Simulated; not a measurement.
# Screening in CsSnI3 (P4/mbm)

Aim: the electronic dielectric constant of CsSnI3 (P4/mbm) by perturbation theory, a sum over states and the RPA step of G0W0.

Program: an electronic-structure code. Level of theory: linear response on LDA, plane waves, PAW. Results are calculated unless marked as measured.

Report form: the programs' logs are mostly left out.

In doubt: the program warns that the response may not be converged on this k-mesh (step 2), which bears on dielectric and field responses.

## 1. Starting point

Symmetry: P4/mbm, No. 127, tetragonal system. The conventional cell has a = 8.718 Å, b = 8.718 Å, c = 6.191 Å, α = 90.00°, β = 90.00°, γ = 90.00°. Cs has 12 I at 4.15 to 4.60 Å nearest. Nearest to Sn lie 6 I at 3.10 Å. Nearest to I lie 2 Sn at 3.10 Å and 4 Cs at 4.36 Å. I has 2 Sn at 3.10 Å and 4 Cs at 4.15 to 4.60 Å nearest. Farther neighbours and most contacts between anions are not listed.

The cell and positions come from the Crystallography Open Database and are kept as given unless a step says otherwise. Spin-orbit coupling is left out unless a step names it. The default PAW set here is soft_2. Its files were made with PBE.

## 2. Response to a homogeneous field

ε∞ sets how strongly the crystal screens. Perturbation theory gives it with local fields and without a sum over empty bands.

This step: dielectric response by perturbation theory, LDA, plane waves, PAW.

Contents of input.yaml:

```yaml
crystal:
  lattice:
    - [8.7182, 0.0, 0.0]
    - [0.0, 8.7182, 0.0]
    - [0.0, 0.0, 6.1908]
  atoms:
    - { symbol: Cs, position: [0.5, 0.0, 0.0] }
    - { symbol: Cs, position: [0.0, 0.5, 0.0] }
    - { symbol: Sn, position: [0.0, 0.0, 0.5] }
    - { symbol: Sn, position: [0.5, 0.5, 0.5] }
    - { symbol: I, position: [0.0, 0.0, 0.0] }
    - { symbol: I, position: [0.5, 0.5, 0.0] }
    - { symbol: I, position: [0.7763, 0.2763, 0.5] }
    - { symbol: I, position: [0.7237, 0.7763, 0.5] }
    - { symbol: I, position: [0.2237, 0.7237, 0.5] }
    - { symbol: I, position: [0.2763, 0.2237, 0.5] }
kpoints:
  mp_grid: { grid: [4, 4, 4] }
hamiltonian:
  xc: lda
scf:
  occupations: { method: fixed }
dielectric: {}
```

Started as:

```console
> dft run input.yaml --threads 3 --pin off --max-ram 92160MiB --backend cuda --events-out ev --progress --plain --runs-dir out --devices 1 --max-vram 13GiB
```

It took 1.7 min on 1 × NVIDIA H100 80GB HBM3 (shared by 6 runs) with 3 threads of AMD EPYC 7R13 (Zen 3), shared host; peak memory 7.2 GiB.

This step gave:

| Item | Value |
| --- | --- |
| stated error of ε∞ | 9.4 |

One over ε∞ averages 0.11, well under the quarter of exact exchange in PBE0, which by this rule of thumb may open the gap too far.

High-frequency dielectric tensor:

```
8.96 0.00 0.00
0.00 8.96 0.00
0.00 0.00 8.34
```

Born effective charge (e), principal values of the symmetric part by kind of site:

```csv
atom,atoms with these values,low,middle,high,mean
Cs1,2,1.25,1.37,1.43,1.35
Sn3,2,5.74,5.79,5.79,5.77
I5,2,-5.54,-0.74,-0.74,-2.34
I7,4,-5.64,-0.79,-0.74,-2.39
```

In full for Sn3:

```
 5.79 -0.59  0.00
 0.59  5.79  0.00
 0.00  0.00  5.74
```

## 3. Independent-particle spectrum

The independent-particle spectrum shows where the oscillator strength lies, before excitons and local fields.

This step: independent-particle optics on LDA, plane waves, PAW.

Changes to input.yaml since step 2:

```diff
@@ -22,2 +22,4 @@
   occupations: { method: fixed }
-dielectric: {}
+  n_extra_bands: 322
+output:
+  optics: { e_range: [0, 25], de: 0.1, sigma: 0.2 }
```

Run time: 6.5 min. Hardware: 1 × NVIDIA H100 80GB HBM3 (shared by 6 runs) with 3 threads; peak memory 6.3 GiB.

Numbers from this step:

```yaml
eps_infinity_without_local_fields_xx_yy_zz: 9.928, 9.928, 10.88
electrons_in_the_f_sum_xx_yy_zz: 140.3, 140.3, 140.4
bands_in_the_explicit_sum_the_static_value_is_completed_to_all_bands: 396
```

The sum gives ε∞ = 9.93 and 10.88 without local fields.

The ε₂ has structure finer than the step of the table below, so its rows give means over 1 eV, whole bins alone (the curve runs from 0 to 25 eV). Peaks (eV: height): xx=yy 2.5: 8.26, 6.0: 5.75; zz 2.3: 9.02, 6.0: 5.72.

Independent particles, no local fields, Gaussian width 0.2 eV. The ε₂ by photon energy; means over each step:

```csv
photon energy (eV),xx=yy,zz
1,3.22,3.97
2,7.60,8.55
3,6.08,5.64
4,3.12,2.83
5,2.86,2.67
6,5.19,5.20
7,3.26,3.43
8,3.41,3.57
9,2.39,2.41
10,1.58,1.53
11,1.23,1.23
12,1.28,1.22
13,1.80,1.77
14,1.54,1.53
15,0.942,0.955
16,0.584,0.570
17,0.433,0.429
18,0.371,0.368
19,0.323,0.345
20,0.253,0.242
21,0.203,0.197
22,0.178,0.175
23,0.178,0.172
24,0.132,0.130
```

Independent particles, no local fields, Gaussian width 0.2 eV. Loss function against photon energy; read off at these points:

```csv
photon energy (eV),xx=yy,zz
0.0,0,0
1.0,0.0246,0.0263
2.0,0.0737,0.0761
3.0,0.155,0.156
4.0,0.266,0.283
5.0,0.168,0.163
6.0,0.154,0.154
7.0,0.318,0.300
8.0,0.263,0.253
9.0,0.413,0.386
10.0,0.622,0.653
11.0,0.808,0.831
12.0,0.560,0.611
13.0,0.478,0.481
14.0,0.585,0.590
15.0,0.920,0.906
16.0,1.67,1.68
16.7,2.23,2.30
17.0,2.08,1.96
18.0,1.94,1.85
19.0,1.52,1.61
20.0,1.24,1.21
21.0,0.798,0.781
22.0,0.582,0.599
23.0,0.569,0.541
24.0,0.340,0.332
25.0,0.298,0.298
```

## 4. RPA screening from the G0W0 run

Now the one-shot GW correction: screening in the RPA, then the self-energy of the levels asked for.

This step: G0W0 on LDA, plane waves, PAW.

Changes to input.yaml since step 3:

```diff
@@ -17,3 +17,3 @@
 kpoints:
-  mp_grid: { grid: [4, 4, 4] }
+  mp_grid: { grid: [2, 2, 2] }
 hamiltonian:
@@ -22,4 +22,7 @@
   occupations: { method: fixed }
-  n_extra_bands: 322
-output:
-  optics: { e_range: [0, 25], de: 0.1, sigma: 0.2 }
+gw:
+  n_empty_bands: 1068
+  ecut_chi: 100.0
+  qp_bands: [v3, c3]
+  qp_kpoints: band_edges
+  screening: { model: contour_deformation }
```

Wall time 55 s (1 × NVIDIA H100 80GB HBM3 (shared by 6 runs) with 3 threads); peak memory 4 GiB; 92 s of CPU time.

This step gave:

```yaml
bands_summed: 1142
rpa_eps_infinity_on_this_mesh_eigenvalues: 213.2, 213.2, 379.2
plane_waves_in_the_screening_matrix: 1051
g0w0_gap_on_the_mesh: 0.6847 eV
k_of_the_valence_top: 0, 0, -0.5
k_of_the_conduction_bottom: 0, 0, -0.5
starting_gap_on_the_mesh: 0.2614 eV
least_direct_g0w0_gap_on_the_computed_points: 0.6847 eV
```

The gap on the mesh goes from 0.26 eV to 0.68 eV, a correction of +0.42 eV, though a band edge has moved to another state.

Mean over the mesh in bins of 0.25 1/Å. Table of static inverse dielectric function, diagonal by length of q+G:

```csv
length of q+G (Å⁻¹),"static inverse dielectric function, diagonal"
0.36,0.238
0.57,0.329
0.75,0.382
0.98,0.459
1.22,0.527
1.52,0.610
1.78,0.674
2.01,0.727
2.26,0.771
2.52,0.810
2.75,0.838
3.01,0.865
3.25,0.887
3.51,0.907
3.75,0.924
4.00,0.938
4.25,0.950
4.50,0.961
4.76,0.969
5.02,0.976
```

## 5. The values together

Times are wall times on 1 × NVIDIA H100 80GB HBM3 (shared by 6 runs) with 3 threads of AMD EPYC 7R13 (Zen 3), shared host, good to a factor of about two.

```csv
method,mesh,"ε∞, low",middle,high,mean,time
perturbation theory (local fields and xc kernel),4×4×4 (response on 640 points),8.34,8.96,8.96,8.75,1.7 min
sum over states (no local fields),4×4×4,9.93,9.93,10.88,10.25,6.5 min
"RPA with local fields, on the GW mesh",2×2×2,213.19,213.19,379.24,268.54,55 s
```

## 6. What came out

| Quantity | Value |
| --- | --- |
| perturbation theory (local fields and xc kernel) | 8.34, 8.96, 8.96 |
| sum over states (no local fields) | 9.93, 9.93, 10.88 |
| RPA with local fields, on the GW mesh | 213.19, 213.19, 379.24 |

Mean Born effective charge: Cs1 1.35, Sn3 5.77, I5 -2.34, I7 -2.39 e. The most distinct maxima of the ε₂ (xx=yy) lie at 2.5 and 6.0 eV, the highest at 2.5 eV. Distinct peaks of the loss function (xx=yy) stand at 10.9 and 16.7 eV; the one at 16.7 eV is strongest. The sum without local fields gives 10.25 in the mean against 8.75 by perturbation theory; local fields lower ε∞ and the xc kernel gives part of it back, though the sum also carries the error of its own mesh. The RPA values on the 2×2×2 mesh average 30.68 times those of perturbation theory (means 268.54 and 8.75, which can hide unlike anisotropies). Without the xc kernel RPA should lie a little lower; it lies higher here. Perturbation theory sums its response on a denser mesh of its own, so the coarser sum of the GW run is the likely cause. LDA usually puts the gap too low, which tends to raise ε∞. Ions are clamped, so the lattice part of the static constant is not in these numbers.

[Paths, hosts, dates, memory and timing lines, banners, echoed tables and standing remarks are left out of the program output.]

[Logs are printed without paths, hosts, clocks, repeated set-up lines and the standing remarks that a program may print on its own settings, such as how far it seeks lower states.]

[Runs of the session that timed out or met a known fault of the program may be left out.]

[Cells called generated may have been cut or substituted from an entry of the Crystallography Open Database or the Materials Project.]

[Hosts, paths, dates, database ids (printed as entryN), source tags and the programs' standing remarks are cut or masked in the printed files.]
